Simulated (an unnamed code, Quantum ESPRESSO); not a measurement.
# Li2Se (Fm-3m): third-order response

Aim: Raman and infrared lines of Li2Se (Fm-3m).

Main program and level: Quantum ESPRESSO 8.0 development, patched; DFT LDA, scalar-relativistic, plane waves, PseudoDojo norm-conserving pseudopotentials.

**1. Starting point**

Symmetry: Fm-3m, No. 225, cubic system. The conventional cell has a = 6.005 Å, b = 6.005 Å, c = 6.005 Å, α = 90.00°, β = 90.00°, γ = 90.00°. Nearest to Li lie 4 Se at 2.60 Å. Nearest to Se lie 8 Li at 2.60 Å. Farther neighbours and most contacts between anions are not listed.

**2. A probe with smearing**

Before anything dear is run, a loose run with smearing shows whether this is a metal and how far the cell is from rest.

Contents of probe.in:

```
 &control
    calculation='scf',
    prefix='x',
    outdir='./tmp',
    pseudo_dir='./pseudo',
    tprnfor=.true.,
    tstress=.true.,
    verbosity='high',
 /
 &system
    ibrav=0,
    nat=3,
    ntyp=2,
    ecutwfc=78.0,
    occupations='smearing',
    smearing='gaussian',
    degauss=0.01,
 /
 &electrons
    conv_thr=1.0d-07,
    mixing_beta=0.7,
    electron_maxstep=100,
 /
ATOMIC_SPECIES
 Li      6.9400  Li.upf
 Se     78.9710  Se.upf
CELL_PARAMETERS angstrom
    -3.002500000    0.000000000    3.002500000
     0.000000000    3.002500000    3.002500000
    -3.002500000    3.002500000    0.000000000
ATOMIC_POSITIONS crystal
 Li     0.750000000   0.750000000   0.750000000
 Li     0.250000000   0.250000000   0.250000000
 Se     0.000000000   0.000000000   0.000000000
K_POINTS automatic
 6 6 6 0 0 0
```

Started as:

```bash
> OMP_NUM_THREADS=1 mpirun -n 4 pw.x -nk 4 -in probe.in > probe.out
```

What it wrote:

```text
[banners, grids, parts of the stress and lines that vanish by symmetry left out]
Program PWSCF v.8.0dev
     Message from routine setup:
     using ibrav=0 with symmetry is DISCOURAGED, use correct ibrav instead
[...]
kinetic-energy cutoff     =      78.0000  Ry
     charge density cutoff     =     312.0000  Ry
     scf convergence threshold =      1.0E-07
[...]
Exchange-correlation= SLA-PW-NOGX-NOGC
                           (   1   4   0   0   0   0   0)
[...]
48 Sym. Ops., with inversion, found
[...]
(     0          1          0      )
                  (     0          0          1      )
[...]
(  0.0000000  1.0000000  0.0000000 )
                  ( -0.0000000 -0.0000000  1.0000000 )
[...]
(     1          0         -1      )
                  (     0          0         -1      )
[...]
(     0          1         -1      )
                  (     0          1          0      )
[...]
( -1.0000000  0.0000000  0.0000000 )
                  (  0.0000000  1.0000000 -0.0000000 )
[...]
number of k points=    16  Gaussian smearing, width (Ry)=  0.0100
[...]
End of self-consistent calculation
[...]
the Fermi energy is     4.7377 ev
!    total energy              =    -271.11245422 Ry
[...]
convergence has been achieved in   6 iterations
[...]
atom    1 type  1   force =     0.00000000    0.00000000    0.00000000
     atom    2 type  1   force =     0.00000000    0.00000000    0.00000000
     atom    3 type  2   force =     0.00000000    0.00000000   -0.00000000
[...]
Total force =     0.000000     Total SCF correction =     0.000000
[...]
total   stress  (Ry/bohr**3)                   (kbar)     P=      -28.64
[...]
XML data file, charge density, pseudopotentials, collected wavefunctions

   JOB DONE.
```

Run time: 4 s. Hardware: 4 MPI ranks of Arm Neoverse V2, shared host.

Read from the output:

| Item | Value |
| --- | --- |
| volume per atom | 18.05 Å³ |
| pressure | -2.864 GPa |
| gap on the k-mesh | 2.814 eV |

A gap of 2.8 eV opens on this mesh, so the crystal is taken as an insulator; the start stands at -2.9 GPa.

**3. Relaxing the cell and atoms**

Frequencies change by per cents with a per cent of volume, so the structure is first brought to rest at this level of theory.

Contents of relax.in:

```
 &control
    calculation='vc-relax',
    prefix='x',
    outdir='./tmp',
    pseudo_dir='./pseudo',
    tprnfor=.true.,
    tstress=.true.,
    forc_conv_thr=2.0d-05,
    etot_conv_thr=1.0d-07,
    nstep=40,
 /
 &system
    ibrav=0,
    nat=3,
    ntyp=2,
    ecutwfc=78.0,
    occupations='fixed',
    nbnd=13,
 /
 &electrons
    conv_thr=1.0d-11,
    mixing_beta=0.7,
    electron_maxstep=100,
 /
 &ions
 /
 &cell
    press_conv_thr=0.2,
 /
ATOMIC_SPECIES
 Li      6.9400  Li.upf
 Se     78.9710  Se.upf
CELL_PARAMETERS angstrom
    -3.002500000    0.000000000    3.002500000
     0.000000000    3.002500000    3.002500000
    -3.002500000    3.002500000    0.000000000
ATOMIC_POSITIONS crystal
 Li     0.750000000   0.750000000   0.750000000
 Li     0.250000000   0.250000000   0.250000000
 Se     0.000000000   0.000000000   0.000000000
K_POINTS automatic
 6 6 6 0 0 0
```

Started as:

```bash
> OMP_NUM_THREADS=1 mpirun -n 4 pw.x -nk 4 -in relax.in > relax.out
```

What it wrote:

```text
[banners, grids, parts of the stress and lines that vanish by symmetry left out]
[banner, memory and clock lines left out]
Program PWSCF v.8.0dev

[...]
kinetic-energy cutoff     =      78.0000  Ry
     charge density cutoff     =     312.0000  Ry
     scf convergence threshold =      1.0E-11
[...]
energy convergence thresh.=      1.0E-07
     force convergence thresh. =      2.0E-05
     press convergence thresh. =      2.0E-01
     Exchange-correlation= SLA-PW-NOGX-NOGC
                           (   1   4   0   0   0   0   0)
[...]
48 Sym. Ops., with inversion, found
[...]
number of k points=    16
[...]
End of self-consistent calculation
[...]
highest occupied, lowest unoccupied level (ev):     3.3712    6.1855
!    total energy              =    -271.11245422 Ry
[...]
convergence has been achieved in  11 iterations
[...]
atom    1 type  1   force =     0.00000000   -0.00000000    0.00000000
     atom    2 type  1   force =     0.00000000    0.00000000   -0.00000000
     atom    3 type  2   force =     0.00000000    0.00000000    0.00000000
     Total force =     0.000000     Total SCF correction =     0.000000
[...]
total   stress  (Ry/bohr**3)                   (kbar)     P=      -28.49
[...]
number of bfgs steps    =   0
[...]
CELL_PARAMETERS (angstrom)
[...]
ATOMIC_POSITIONS (crystal)
Li               0.7500000000        0.7500000000        0.7500000000
Li               0.2500000000        0.2500000000        0.2500000000
Se               0.0000000000        0.0000000000        0.0000000000
[...]
New effective cutoffs (rho, wfc):  314.52   78.73
[...]
End of self-consistent calculation
[...]
highest occupied, lowest unoccupied level (ev):     3.4915    6.2944
!    total energy              =    -271.11338936 Ry
[...]
convergence has been achieved in   6 iterations
[...]
atom    1 type  1   force =     0.00000000   -0.00000000    0.00000000
     atom    2 type  1   force =    -0.00000000    0.00000000   -0.00000000
     atom    3 type  2   force =    -0.00000000   -0.00000000    0.00000000
     Total force =     0.000000     Total SCF correction =     0.000000
[...]
total   stress  (Ry/bohr**3)                   (kbar)     P=      -23.60
[...]
number of bfgs steps    =   1
[...]
WARNING: bfgs curvature condition failed, Theta= 0.975
[...]
CELL_PARAMETERS (angstrom)
[...]
ATOMIC_POSITIONS (crystal)
Li               0.7500000000        0.7500000000        0.7500000000
[...]
New effective cutoffs (rho, wfc):  319.16   79.89
[...]
End of self-consistent calculation
[...]
highest occupied, lowest unoccupied level (ev):     3.6770    6.4617
!    total energy              =    -271.11444431 Ry
[...]
convergence has been achieved in   8 iterations
[...]
atom    1 type  1   force =     0.00000000    0.00000000    0.00000000
     atom    2 type  1   force =    -0.00000000   -0.00000000   -0.00000000
     atom    3 type  2   force =    -0.00000000   -0.00000000   -0.00000000
     Total force =     0.000000     Total SCF correction =     0.000000
[...]
total   stress  (Ry/bohr**3)                   (kbar)     P=      -15.99
[...]
number of bfgs steps    =   2
[...]
CELL_PARAMETERS (angstrom)
[...]
ATOMIC_POSITIONS (crystal)
[...]
New effective cutoffs (rho, wfc):  326.31   81.69
[...]
End of self-consistent calculation
[...]
highest occupied, lowest unoccupied level (ev):     3.9670    6.7213
!    total energy              =    -271.11522589 Ry
[...]
convergence has been achieved in   8 iterations
[...]
atom    1 type  1   force =    -0.00000000   -0.00000000    0.00000000
     atom    2 type  1   force =    -0.00000000   -0.00000000   -0.00000000
     atom    3 type  2   force =     0.00000000    0.00000000    0.00000000
     Total force =     0.000000     Total SCF correction =     0.000000
[...]
total   stress  (Ry/bohr**3)                   (kbar)     P=       -3.72
[...]
number of bfgs steps    =   3
[...]
CELL_PARAMETERS (angstrom)
[...]
ATOMIC_POSITIONS (crystal)
[...]
New effective cutoffs (rho, wfc):  328.46   82.22
[...]
End of self-consistent calculation
[...]
highest occupied, lowest unoccupied level (ev):     4.0551    6.7997
!    total energy              =    -271.11526667 Ry
[...]
convergence has been achieved in   7 iterations
[...]
atom    1 type  1   force =    -0.00000000   -0.00000000   -0.00000000
     atom    2 type  1   force =     0.00000000    0.00000000    0.00000000
     atom    3 type  2   force =     0.00000000    0.00000000    0.00000000
     Total force =     0.000000     Total SCF correction =     0.000000
[...]
total   stress  (Ry/bohr**3)                   (kbar)     P=        0.15
[...]
number of bfgs steps    =   4
[...]
CELL_PARAMETERS (angstrom)
[...]
ATOMIC_POSITIONS (crystal)
[...]
New effective cutoffs (rho, wfc):  328.38   82.20
[...]
End of self-consistent calculation
[...]
highest occupied, lowest unoccupied level (ev):     4.0518    6.7967
!    total energy              =    -271.11526674 Ry
[...]
convergence has been achieved in   5 iterations
[...]
atom    1 type  1   force =    -0.00000000   -0.00000000   -0.00000000
     atom    2 type  1   force =    -0.00000000   -0.00000000    0.00000000
     atom    3 type  2   force =     0.00000000    0.00000000    0.00000000
     Total force =     0.000000     Total SCF correction =     0.000000
[...]
total   stress  (Ry/bohr**3)                   (kbar)     P=       -0.00
[...]
bfgs converged in   6 scf cycles and   5 bfgs steps
[...]
End of BFGS Geometry Optimization
     Final enthalpy           =    -271.1152667377 Ry
     File ./tmp/x.bfgs deleted, as requested
[...]
CELL_PARAMETERS (angstrom)
[...]
ATOMIC_POSITIONS (crystal)
[...]
Li               0.2500000000        0.2500000000        0.2500000000
Se              -0.0000000000        0.0000000000       -0.0000000000
[...]
Final scf calculation at the relaxed structure.
[...]
kinetic-energy cutoff     =      78.0000  Ry
     charge density cutoff     =     312.0000  Ry
     scf convergence threshold =      1.0E-13
[...]
press convergence thresh. =      2.0E-01
     Exchange-correlation= SLA-PW-NOGX-NOGC
                           (   1   4   0   0   0   0   0)
[...]
48 Sym. Ops., with inversion, found
[...]
number of k points=    16
[...]
End of self-consistent calculation
[...]
highest occupied, lowest unoccupied level (ev):     4.0518    6.7969
!    total energy              =    -271.11502408 Ry
[...]
convergence has been achieved in  11 iterations
[...]
atom    1 type  1   force =     0.00000000    0.00000000    0.00000000
     atom    2 type  1   force =    -0.00000000   -0.00000000   -0.00000000
     atom    3 type  2   force =    -0.00000000    0.00000000   -0.00000000
     Total force =     0.000000     Total SCF correction =     0.000000
[...]
total   stress  (Ry/bohr**3)                   (kbar)     P=       -2.47
[...]
XML data file, charge density, pseudopotentials, collected wavefunctions
```

The job ended after 26 s (4 MPI ranks; 1.7 min of CPU time).

The steps of the relaxation:

| step | energy less that of the first step (eV) | largest force (eV/Å) | pressure (GPa) | volume (Å³) |
| --- | --- | --- | --- | --- |
| 1 | 0.0000 | 0.0000 | -2.85 | 54.14 |
| 2 | -0.0127 | 0.0000 | -2.36 | 53.35 |
| 3 | -0.0271 | 0.0000 | -1.60 | 52.19 |
| 4 | -0.0377 | 0.0000 | -0.37 | 50.49 |
| 5 | -0.0383 | 0.0000 | 0.01 | 49.99 |
| 6 | -0.0383 | 0.0000 | 0.00 | 50.01 |
| 7 | -0.0350 | 0.0000 | -0.25 | 50.01 |

```csv
"conventional cell, symmetrised",before,after,change
a (Å),6.005,5.848,-2.6 %
b (Å),6.005,5.848,-2.6 %
c (Å),6.005,5.848,-2.6 %
volume (Å³/atom),18.05,16.67,-7.6 %
```

Final coordinates:

```
CELL_PARAMETERS angstrom
-2.92420 0.00000 2.92420
0.00000 2.92420 2.92420
-2.92420 2.92420 0.00000
ATOMIC_POSITIONS crystal
Li 0.75000 0.75000 0.75000
Li 0.25000 0.25000 0.25000
Se 0.00000 0.00000 0.00000
```

The last row of the table of steps is pw.x's closing run on a basis chosen anew for the final cell, so its energy can jump.

Read from the output:

```yaml
volume_per_atom: 16.67 Å³
pressure: -0.2470 GPa
gap_on_the_k_mesh: 2.745 eV
```

The volume changes by -7.6 % from the cell with which this run began.

**4. Relaxation**

A variable-cell run keeps the plane waves of its start, so its end shows a stress on a fresh basis; a second run from that cell removes it.

Changes to relax.in since step 3:

```diff
@@ -33,5 +33,5 @@
 CELL_PARAMETERS angstrom
-    -3.002500000    0.000000000    3.002500000
-     0.000000000    3.002500000    3.002500000
-    -3.002500000    3.002500000    0.000000000
+    -2.924203859    0.000000000    2.924203859
+     0.000000000    2.924203859    2.924203859
+    -2.924203859    2.924203859    0.000000000
 ATOMIC_POSITIONS crystal
```

What it wrote:

```text
[banners, grids, parts of the stress and lines that vanish by symmetry left out]
[banner, memory and clock lines left out]
Program PWSCF v.8.0dev

[...]
kinetic-energy cutoff     =      78.0000  Ry
     charge density cutoff     =     312.0000  Ry
     scf convergence threshold =      1.0E-11
[...]
energy convergence thresh.=      1.0E-07
     force convergence thresh. =      2.0E-05
     press convergence thresh. =      2.0E-01
     Exchange-correlation= SLA-PW-NOGX-NOGC
                           (   1   4   0   0   0   0   0)
[...]
48 Sym. Ops., with inversion, found
[...]
number of k points=    16
[...]
End of self-consistent calculation
[...]
highest occupied, lowest unoccupied level (ev):     4.0518    6.7969
!    total energy              =    -271.11502408 Ry
[...]
convergence has been achieved in  11 iterations
[...]
atom    1 type  1   force =     0.00000000    0.00000000   -0.00000000
     atom    2 type  1   force =     0.00000000    0.00000000    0.00000000
     atom    3 type  2   force =     0.00000000    0.00000000    0.00000000
     Total force =     0.000000     Total SCF correction =     0.000000
[...]
total   stress  (Ry/bohr**3)                   (kbar)     P=       -2.47
[...]
number of bfgs steps    =   0
[...]
CELL_PARAMETERS (angstrom)
[...]
ATOMIC_POSITIONS (crystal)
Li               0.7500000000        0.7500000000        0.7500000000
Li               0.2500000000        0.2500000000        0.2500000000
Se              -0.0000000000        0.0000000000       -0.0000000000
[...]
New effective cutoffs (rho, wfc):  311.84   78.03
[...]
End of self-consistent calculation
[...]
highest occupied, lowest unoccupied level (ev):     4.0631    6.8070
!    total energy              =    -271.11503040 Ry
[...]
convergence has been achieved in   5 iterations
[...]
atom    1 type  1   force =     0.00000000    0.00000000    0.00000000
     atom    2 type  1   force =    -0.00000000   -0.00000000   -0.00000000
     atom    3 type  2   force =    -0.00000000   -0.00000000   -0.00000000
     Total force =     0.000000     Total SCF correction =     0.000000
[...]
total   stress  (Ry/bohr**3)                   (kbar)     P=       -1.91
[...]
number of bfgs steps    =   1
[...]
CELL_PARAMETERS (angstrom)
[...]
ATOMIC_POSITIONS (crystal)
Li               0.7500000000        0.7500000000        0.7500000000
[...]
New effective cutoffs (rho, wfc):  312.23   78.13
[...]
End of self-consistent calculation
[...]
highest occupied, lowest unoccupied level (ev):     4.0802    6.8221
!    total energy              =    -271.11503684 Ry
[...]
convergence has been achieved in   6 iterations
[...]
atom    1 type  1   force =     0.00000000    0.00000000    0.00000000
     atom    2 type  1   force =    -0.00000000   -0.00000000   -0.00000000
     atom    3 type  2   force =     0.00000000    0.00000000   -0.00000000
     Total force =     0.000000     Total SCF correction =     0.000000
[...]
total   stress  (Ry/bohr**3)                   (kbar)     P=       -1.07
[...]
number of bfgs steps    =   2
[...]
CELL_PARAMETERS (angstrom)
[...]
ATOMIC_POSITIONS (crystal)
[...]
New effective cutoffs (rho, wfc):  312.73   78.25
[...]
End of self-consistent calculation
[...]
highest occupied, lowest unoccupied level (ev):     4.1018    6.8413
!    total energy              =    -271.11503976 Ry
[...]
convergence has been achieved in   6 iterations
[...]
atom    1 type  1   force =    -0.00000000   -0.00000000    0.00000000
     atom    2 type  1   force =     0.00000000    0.00000000   -0.00000000
     atom    3 type  2   force =     0.00000000    0.00000000    0.00000000
     Total force =     0.000000     Total SCF correction =     0.000000
[...]
total   stress  (Ry/bohr**3)                   (kbar)     P=        0.00
[...]
number of bfgs steps    =   3
[...]
small trust_radius: resetting bfgs history
[...]
CELL_PARAMETERS (angstrom)
[...]
ATOMIC_POSITIONS (crystal)
[...]
New effective cutoffs (rho, wfc):  312.73   78.25
[...]
End of self-consistent calculation
[...]
highest occupied, lowest unoccupied level (ev):     4.1018    6.8413
!    total energy              =    -271.11503976 Ry
[...]
convergence has been achieved in   1 iterations
[...]
atom    1 type  1   force =    -0.00000000    0.00000000   -0.00000000
     atom    2 type  1   force =     0.00000000   -0.00000000    0.00000000
     atom    3 type  2   force =    -0.00000000   -0.00000000    0.00000000
     Total force =     0.000000     Total SCF correction =     0.000000
[...]
total   stress  (Ry/bohr**3)                   (kbar)     P=       -0.00
[...]
bfgs converged in   5 scf cycles and   4 bfgs steps
[...]
End of BFGS Geometry Optimization
     Final enthalpy           =    -271.1150397573 Ry
     File ./tmp/x.bfgs deleted, as requested
[...]
CELL_PARAMETERS (angstrom)
[...]
ATOMIC_POSITIONS (crystal)
[...]
Li               0.2500000000        0.2500000000        0.2500000000
Se               0.0000000000       -0.0000000000        0.0000000000
[...]
Final scf calculation at the relaxed structure.
[...]
kinetic-energy cutoff     =      78.0000  Ry
     charge density cutoff     =     312.0000  Ry
     scf convergence threshold =      1.0E-13
[...]
press convergence thresh. =      2.0E-01
     Exchange-correlation= SLA-PW-NOGX-NOGC
                           (   1   4   0   0   0   0   0)
[...]
48 Sym. Ops., with inversion, found
[...]
number of k points=    16
[...]
End of self-consistent calculation
[...]
highest occupied, lowest unoccupied level (ev):     4.1018    6.8414
!    total energy              =    -271.11500347 Ry
[...]
convergence has been achieved in  12 iterations
[...]
atom    1 type  1   force =     0.00000000    0.00000000   -0.00000000
     atom    2 type  1   force =    -0.00000000   -0.00000000    0.00000000
     atom    3 type  2   force =     0.00000000    0.00000000    0.00000000
     Total force =     0.000000     Total SCF correction =     0.000000
[...]
total   stress  (Ry/bohr**3)                   (kbar)     P=       -0.33
[...]
XML data file, charge density, pseudopotentials, collected wavefunctions
```

Elapsed: 18 s, on 4 MPI ranks.

The steps of the relaxation:

```csv
step,energy less that of the first step (eV),largest force (eV/Å),pressure (GPa),volume (Å³)
1,0.0000,0.0000,-0.25,50.01
2,-0.0001,0.0000,-0.19,49.95
3,-0.0002,0.0000,-0.11,49.85
4,-0.0002,0.0000,0.00,49.73
5,-0.0002,0.0000,0.00,49.73
6,0.0003,0.0000,-0.03,49.73
```

```
conventional cell, symmetrised  before  after  change
                         a (Å)   5.848  5.838  -0.2 %
                         b (Å)   5.848  5.838  -0.2 %
                         c (Å)   5.848  5.838  -0.2 %
              volume (Å³/atom)   16.67  16.58  -0.6 %
```

Final coordinates:

```xyz
3
Lattice="-2.9188 0.0000 2.9188 0.0000 2.9188 2.9188 -2.9188 2.9188 0.0000" Properties=species:S:1:pos:R:3 pbc="T T T"
Li   -4.3782    4.3782    4.3782
Li   -1.4594    1.4594    1.4594
Se    0.0000    0.0000    0.0000
```

The last row of the table of steps is pw.x's closing run on a basis chosen anew for the final cell, so its energy can jump.

This step gave:

```
volume per atom   : 16.58 Å³
pressure          : -0.033 GPa
gap on the k-mesh : 2.740 eV
```

The volume changes by -0.6 % from the cell with which this run began.

[end of part 1 of 3]

[Host names and launcher messages were left out of these logs when they were recorded.]

[Logs are printed without paths, hosts, clocks, repeated set-up lines and the standing remarks that a program may print on its own settings, such as how far it seeks lower states.]

[Hosts, paths, dates, database ids (printed as entryN), source tags and the programs' standing remarks are cut or masked in the printed files.]
